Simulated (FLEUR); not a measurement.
# Magnetic state of BaMnO3 from several starts

Wanted: the moments of BaMnO3 and the energy of each order that was tried.

Calculated with FLEUR MaX-R8.1; PBE with U = 4 eV on Mn d; all-electron FLAPW, Dirac cores, scalar-relativistic bands.

Report form: the programs' logs are mostly left out.

**1. The structure**

Symmetry: P6_3/mmc, No. 194, hexagonal system. The conventional cell has a = 5.699 Å, b = 5.699 Å, c = 4.815 Å, α = 90.00°, β = 90.00°, γ = 120.00°. Ba has 12 O at 2.85 to 3.01 Å nearest. Nearest to Mn lie 6 O at 1.90 Å. Nearest to O lie 2 Mn at 1.90 Å and 4 Ba at 2.85 to 3.01 Å. Farther neighbours and most contacts between anions are not listed.

As a file:

```cif
data_structure
_symmetry_space_group_name_H-M 'P 1'
_symmetry_Int_Tables_number 1
_cell_length_a 5.6991
_cell_length_b 5.6991
_cell_length_c 4.8148
_cell_angle_alpha 90.000
_cell_angle_beta 90.000
_cell_angle_gamma 120.000
_cell_volume 135.43
loop_
_atom_site_label
_atom_site_type_symbol
_atom_site_fract_x
_atom_site_fract_y
_atom_site_fract_z
_atom_site_occupancy
Ba1 Ba 0.33333 0.66667 0.75000 1
Ba2 Ba 0.66667 0.33333 0.25000 1
Mn3 Mn 0.00000 0.00000 0.00000 1
Mn4 Mn 0.00000 0.00000 0.50000 1
O5 O 0.14950 0.29900 0.25000 1
O6 O 0.85050 0.14950 0.75000 1
O7 O 0.70100 0.85050 0.25000 1
O8 O 0.85050 0.70100 0.75000 1
O9 O 0.14950 0.85050 0.25000 1
O10 O 0.29900 0.14950 0.75000 1
```

**2. Run 1 (ferro ++)**

The parallel start comes first: it shows whether parallel moments hold. A Hubbard U acts on the open shell, since semilocal functionals spread its electrons too much.

inpgen writes inp.xml from crystal.txt; cutoffs, mixing, functional, smearing and local orbitals are then set in the file. The k list default-1 (kpts.xml, not shown) is a Γ-centred 6×6×6 mesh; where the ranks do not divide the number of points, some are split in two of half the weight.

Contents of inp.xml:

```
<?xml version="1.0" encoding="UTF-8" standalone="no"?>
<fleurInput fleurInputVersion="0.39">
   <comment>
      BaMnO3
   </comment>
   <calculationSetup>
      <cutoffs Kmax="4.4" Gmax="13.2" GmaxXC="13.2" numbands="0"/>
      <scfLoop itmax="120" minDistance="0.0001" maxIterBroyd="15" imix="Anderson" alpha="0.05" precondParam="0.0" spinf="2.0" sdNocoIR="T"/>
      <coreElectrons ctail="T" frcor="F" kcrel="0" coretail_lmax="0"/>
      <xcFunctional name="pbe" relativisticCorrections="F"/>
      <magnetism jspins="2"/>
      <soc l_soc="F" theta="0.0" phi="0.0" spav="F"/>
      <expertModes spex="0" secvar="F"/>
      <geometryOptimization l_f="F" forcealpha="1.0" forcemix="BFGS" epsdisp="0.00001" epsforce="0.00001"/>
      <ldaU l_linMix="F" mixParam="0.05" spinf="1.0"/>
   </calculationSetup>
   <cell>
      <bzIntegration valenceElectrons="86.0" mode="hist" fermiSmearingEnergy="0.00183747">
         <kPointListSelection listName="default-1"/>
         <xi:include xmlns:xi="http://www.w3.org/2001/XInclude" href="kpts.xml"> </xi:include>
      </bzIntegration>
      <xi:include xmlns:xi="http://www.w3.org/2001/XInclude" href="sym.xml"> </xi:include>
      <bulkLattice scale="1.0">
         <bravaisMatrix>
            <row-1>   10.7697381567078594     0.0000000000000000     0.0000000000000000</row-1>
            <row-2>   -5.3848690783539297     9.3268668358006810     0.0000000000000000</row-2>
            <row-3>    0.0000000000000000     0.0000000000000000     9.0986533447240792</row-3>
         </bravaisMatrix>
      </bulkLattice>
   </cell>
   <atomSpecies>
      <species name="Barium (Ba)" element="Ba" atomicNumber="56">
         <mtSphere radius="2.8" gridPoints="925" logIncrement="0.014"/>
         <atomicCutoffs lmax="10" lnonsphr="8"/>
         <electronConfig flipSpins="F">
            <coreConfig>(1s1/2) (2s1/2) (2p1/2) (2p3/2) (3s1/2) (3p1/2) (3p3/2) (4s1/2) (3d3/2) (3d5/2) (4p1/2) (4p3/2) (4d3/2) (4d5/2)</coreConfig>
            <valenceConfig>(5s1/2) (5p1/2) (5p3/2) (6s1/2)</valenceConfig>
         </electronConfig>
         <energyParameters s="6" p="6" d="5" f="4"/>
         <lo type="SCLO" l="0" n="5" eDeriv="0"/>
         <lo type="SCLO" l="1" n="5" eDeriv="0"/>
      </species>
      <species name="Manganese 4.501" element="Mn" atomicNumber="25">
         <mtSphere radius="2.24" gridPoints="741" logIncrement="0.016"/>
         <atomicCutoffs lmax="8" lnonsphr="6"/>
         <electronConfig flipSpins="F">
            <coreConfig>(1s1/2) (2s1/2) (2p1/2) (2p3/2)</coreConfig>
            <valenceConfig>(3s1/2) (3p1/2) (3p3/2) (4s1/2) (3d3/2) (3d5/2)</valenceConfig>
            <stateOccupation state="(3d3/2)" spinUp="1.7505" spinDown="0.2495"/>
            <stateOccupation state="(3d5/2)" spinUp="3.0" spinDown="0.0"/>
         </electronConfig>
         <energyParameters s="4" p="4" d="3" f="4"/>
         <ldaU l="2" U="4.0" J="0.0" l_amf="F"/>
         <lo type="SCLO" l="0" n="3" eDeriv="0"/>
         <lo type="SCLO" l="1" n="3" eDeriv="0"/>
      </species>
      <species name="Oxygen (O)" element="O" atomicNumber="8">
         <mtSphere radius="1.27" gridPoints="421" logIncrement="0.025"/>
         <atomicCutoffs lmax="6" lnonsphr="4"/>
         <electronConfig flipSpins="F">
            <coreConfig>(1s1/2)</coreConfig>
            <valenceConfig>(2s1/2) (2p1/2) (2p3/2)</valenceConfig>
            <stateOccupation state="(2p1/2)" spinUp="0.666667" spinDown="0.666667"/>
            <stateOccupation state="(2p3/2)" spinUp="1.333333" spinDown="1.333333"/>
         </electronConfig>
         <energyParameters s="2" p="2" d="3" f="4"/>
      </species>
   </atomSpecies>
   <atomGroups>
      <atomGroup species="Barium (Ba)">
         <relPos label="                   1">1.000/3.000 -1.000/3.000 -1.000/4.000</relPos>
         <relPos label="                   2">-1.000/3.000 1.000/3.000 1.000/4.000</relPos>
         <force calculate="T" relaxXYZ="TTT"/>
      </atomGroup>
      <atomGroup species="Manganese 4.501">
         <relPos label="                   3">.0000000000 .0000000000 .0000000000</relPos>
         <relPos label="                   4">.0000000000 .0000000000 1.000/2.000</relPos>
         <force calculate="T" relaxXYZ="TTT"/>
      </atomGroup>
      <atomGroup species="Oxygen (O)">
         <relPos label="                   5">.1495000000 .2990000000 1.000/4.000</relPos>
         <relPos label="                   6">-.1495000000 .1495000000 -1.000/4.000</relPos>
         <relPos label="                   7">-.2990000000 -.1495000000 1.000/4.000</relPos>
         <relPos label="                   8">-.1495000000 -.2990000000 -1.000/4.000</relPos>
         <relPos label="                   9">.1495000000 -.1495000000 1.000/4.000</relPos>
         <relPos label="                  10">.2990000000 .1495000000 -1.000/4.000</relPos>
         <force calculate="T" relaxXYZ="TTT"/>
      </atomGroup>
   </atomGroups>
   <output dos="F" band="F" slice="F">
      <bandDOS minEnergy="-.5*Htr" maxEnergy="0.5*Htr" sigma="0.015" storeEVData="T"/>
      <plotting iplot="0" polar="F">
         <plot TwoD="T" vec1="  1.0  0.0  0.0" vec2="  0.0  1.0  0.0" vec3="  0.0  0.0  1.0" zero="  0.0  0.0  0.0" file="plot"/>
      </plotting>
      <moessbauerParams electricFieldGradient="F" isomerShift="F" coreHyperfine="F" valenceHyperfine="F"/>
   </output>
</fleurInput>
```

Contents of crystal.txt:

```
BaMnO3
&input film=F cartesian=F /
5.69910000000  0.00000000000  0.00000000000
-2.84955000000  4.93556537870  0.00000000000
0.00000000000  0.00000000000  4.81480000000
1.8897261246
1.0 1.0 1.0

10
56 0.33333333333  0.66666666667  0.75000000000
56 0.66666666667  0.33333333333  0.25000000000
25 0.00000000000  0.00000000000  0.00000000000 : 4.501
25 0.00000000000  0.00000000000  0.50000000000 : 4.501
8 0.14950000000  0.29900000000  0.25000000000
8 0.85050000000  0.14950000000  0.75000000000
8 0.70100000000  0.85050000000  0.25000000000
8 0.85050000000  0.70100000000  0.75000000000
8 0.14950000000  0.85050000000  0.25000000000
8 0.29900000000  0.14950000000  0.75000000000

&kpt div1=6 div2=6 div3=6 gamma=T /
```

On the command line:

```sh
$ OMP_NUM_THREADS=1 inpgen -f crystal.txt > inpgen.log  # inp.xml is then edited as shown
$ OMP_NUM_THREADS=1 mpirun -n 4 fleur_MPI > fleur.log
```

Run time: 4.5 min. Hardware: 4 MPI ranks of Intel Xeon Platinum 8488C (Sapphire Rapids), shared host; peak memory 0.65 GiB; 18 min of CPU time.

Spin moment in the muffin-tin sphere by atom:

```
atom  spin moment in the muffin-tin sphere (μB)
 Ba1                                       0.00
 Ba2                                       0.00
 Mn3                                       2.97
 Mn4                                       2.97
  O5                                      -0.01
  O6                                      -0.01
  O7                                      -0.01
  O8                                      -0.01
  O9                                      -0.01
 O10                                      -0.01
```

Numbers from this step:

| Item | Value |
| --- | --- |
| free energy | -518312.6899 eV |
| program's band gap on this mesh (in a metal only a level spacing) | 1.684 eV |
| magnetization | 6 μB |
| final state | ferromagnetic |

After 24 cycles the largest moment stands at 2.97 μB.

**3. Order 2, typed as antiferro +-**

An opposed order shows whether neighbours prefer unlike signs.

inp.xml: that of step 2 with these lines changed.

```diff
@@ -56,2 +56,16 @@
       </species>
+      <species name="Manganese -4.501" element="Mn" atomicNumber="25">
+         <mtSphere radius="2.24" gridPoints="741" logIncrement="0.016"/>
+         <atomicCutoffs lmax="8" lnonsphr="6"/>
+         <electronConfig flipSpins="F">
+            <coreConfig>(1s1/2) (2s1/2) (2p1/2) (2p3/2)</coreConfig>
+            <valenceConfig>(3s1/2) (3p1/2) (3p3/2) (4s1/2) (3d3/2) (3d5/2)</valenceConfig>
+            <stateOccupation state="(3d3/2)" spinUp="0.2495" spinDown="1.7505"/>
+            <stateOccupation state="(3d5/2)" spinUp="0.0" spinDown="3.0"/>
+         </electronConfig>
+         <energyParameters s="4" p="4" d="3" f="4"/>
+         <ldaU l="2" U="4.0" J="0.0" l_amf="F"/>
+         <lo type="SCLO" l="0" n="3" eDeriv="0"/>
+         <lo type="SCLO" l="1" n="3" eDeriv="0"/>
+      </species>
       <species name="Oxygen (O)" element="O" atomicNumber="8">
@@ -76,2 +90,5 @@
          <relPos label="                   3">.0000000000 .0000000000 .0000000000</relPos>
+         <force calculate="T" relaxXYZ="TTT"/>
+      </atomGroup>
+      <atomGroup species="Manganese -4.501">
          <relPos label="                   4">.0000000000 .0000000000 1.000/2.000</relPos>
```

crystal.txt: that of step 2 with these lines changed.

```diff
@@ -12,3 +12,3 @@
 25 0.00000000000  0.00000000000  0.00000000000 : 4.501
-25 0.00000000000  0.00000000000  0.50000000000 : 4.501
+25 0.00000000000  0.00000000000  0.50000000000 : -4.501
 8 0.14950000000  0.29900000000  0.25000000000
```

Elapsed: 5.6 min, on 4 MPI ranks; peak memory 0.73 GiB; 23 min of CPU time.

Spin moment in the muffin-tin sphere by atom:

```
atom  spin moment in the muffin-tin sphere (μB)
 Ba1                                       0.00
 Ba2                                       0.00
 Mn3                                       2.88
 Mn4                                      -2.88
  O5                                       0.00
  O6                                       0.00
  O7                                       0.00
  O8                                       0.00
  O9                                       0.00
 O10                                       0.00
```

Numbers from this step:

```yaml
free_energy: -518312.9048 eV
program_s_band_gap_on_this_mesh_in_a_metal_only_a_level_spacing: 2.561 eV
magnetization: 0 μB
final_state: antiferromagnetic
```

It lies 107 meV a seeded atom under the first start, and its largest moment is 2.88 μB against 2.97 μB.

**4. Order 3, typed as no spin polarisation**

A spinless run shows what the cell costs with no moments; under a U that can hold a penalty on part-filled orbitals beside the lost exchange.

inp.xml: that of step 3 with these lines changed.

```diff
@@ -10,3 +10,3 @@
       <xcFunctional name="pbe" relativisticCorrections="F"/>
-      <magnetism jspins="2"/>
+      <magnetism jspins="1"/>
       <soc l_soc="F" theta="0.0" phi="0.0" spav="F"/>
@@ -42,3 +42,3 @@
       </species>
-      <species name="Manganese 4.501" element="Mn" atomicNumber="25">
+      <species name="Manganese (Mn)" element="Mn" atomicNumber="25">
          <mtSphere radius="2.24" gridPoints="741" logIncrement="0.016"/>
@@ -48,18 +48,4 @@
             <valenceConfig>(3s1/2) (3p1/2) (3p3/2) (4s1/2) (3d3/2) (3d5/2)</valenceConfig>
-            <stateOccupation state="(3d3/2)" spinUp="1.7505" spinDown="0.2495"/>
-            <stateOccupation state="(3d5/2)" spinUp="3.0" spinDown="0.0"/>
-         </electronConfig>
-         <energyParameters s="4" p="4" d="3" f="4"/>
-         <ldaU l="2" U="4.0" J="0.0" l_amf="F"/>
-         <lo type="SCLO" l="0" n="3" eDeriv="0"/>
-         <lo type="SCLO" l="1" n="3" eDeriv="0"/>
-      </species>
-      <species name="Manganese -4.501" element="Mn" atomicNumber="25">
-         <mtSphere radius="2.24" gridPoints="741" logIncrement="0.016"/>
-         <atomicCutoffs lmax="8" lnonsphr="6"/>
-         <electronConfig flipSpins="F">
-            <coreConfig>(1s1/2) (2s1/2) (2p1/2) (2p3/2)</coreConfig>
-            <valenceConfig>(3s1/2) (3p1/2) (3p3/2) (4s1/2) (3d3/2) (3d5/2)</valenceConfig>
-            <stateOccupation state="(3d3/2)" spinUp="0.2495" spinDown="1.7505"/>
-            <stateOccupation state="(3d5/2)" spinUp="0.0" spinDown="3.0"/>
+            <stateOccupation state="(3d3/2)" spinUp="1.000000" spinDown="1.000000"/>
+            <stateOccupation state="(3d5/2)" spinUp="1.500000" spinDown="1.500000"/>
          </electronConfig>
@@ -88,7 +74,4 @@
       </atomGroup>
-      <atomGroup species="Manganese 4.501">
+      <atomGroup species="Manganese (Mn)">
          <relPos label="                   3">.0000000000 .0000000000 .0000000000</relPos>
-         <force calculate="T" relaxXYZ="TTT"/>
-      </atomGroup>
-      <atomGroup species="Manganese -4.501">
          <relPos label="                   4">.0000000000 .0000000000 1.000/2.000</relPos>
```

crystal.txt: that of step 3 with these lines changed.

```diff
@@ -11,4 +11,4 @@
 56 0.66666666667  0.33333333333  0.25000000000
-25 0.00000000000  0.00000000000  0.00000000000 : 4.501
-25 0.00000000000  0.00000000000  0.50000000000 : -4.501
+25 0.00000000000  0.00000000000  0.00000000000
+25 0.00000000000  0.00000000000  0.50000000000
 8 0.14950000000  0.29900000000  0.25000000000
```

The job ended after 2.5 min (4 MPI ranks; peak memory 0.57 GiB).

Numbers from this step:

```yaml
free_energy: -518307.6206 eV
program_s_band_gap_on_this_mesh_in_a_metal_only_a_level_spacing: 0.008156 eV
final_state: non-magnetic (no spin polarisation)
```

It lies 2535 meV a seeded atom over the first start.

**5. Energies of the orders**

Free energies are divided by the number of seeded atoms.

Orders:

```
               start        final state  typed order kept  energy over the lowest (meV a seeded atom)  largest sphere moment (μB)  net moment (μB a primitive cell)  mesh matched  CPU time (s)
            ferro ++      ferromagnetic               yes                                       107.5                       2.973                                 6           yes          1077
        antiferro +-  antiferromagnetic               yes                                           0                       2.884                                 0           yes          1353
no spin polarisation       non-magnetic                 -                                        2642                           0                                 0           yes         607.2
```

**6. What came out**

| Item | Value |
| --- | --- |
| lowest state found | antiferromagnetic (typed antiferro +-) |
| largest site spin moment | 2.88 μB |
| next finished state | ferromagnetic, 107 meV a seeded atom higher |
| spinless run over the lowest (under a U no clean measure of the moments) | 2642 meV a seeded atom |

The lowest state found is antiferromagnetic, reached from the start antiferro +-, with moments up to 2.88 μB. The next finished state costs 107 meV a seeded atom. Under a U a spinless run can be left with part-filled orbitals, which the U penalises, or fall into a low-spin state, so its energy is no clean measure of what the moments gain. Only 3 starts were tried; other patterns of signs, canted and longer-period orders were not.

[Logs and program files are shortened in this print: banners, set-up blocks, solver, clock and traceback lines can be left out without a mark of their own.]

[Logs are printed without paths, hosts, clocks, repeated set-up lines and the standing remarks that a program may print on its own settings, such as how far it seeks lower states.]

[Hosts, paths, dates, database ids (printed as entryN), source tags and the programs' standing remarks are cut or masked in the printed files.]

[Where a cell is said to come from a database of computed structures, the database is the Materials Project.]
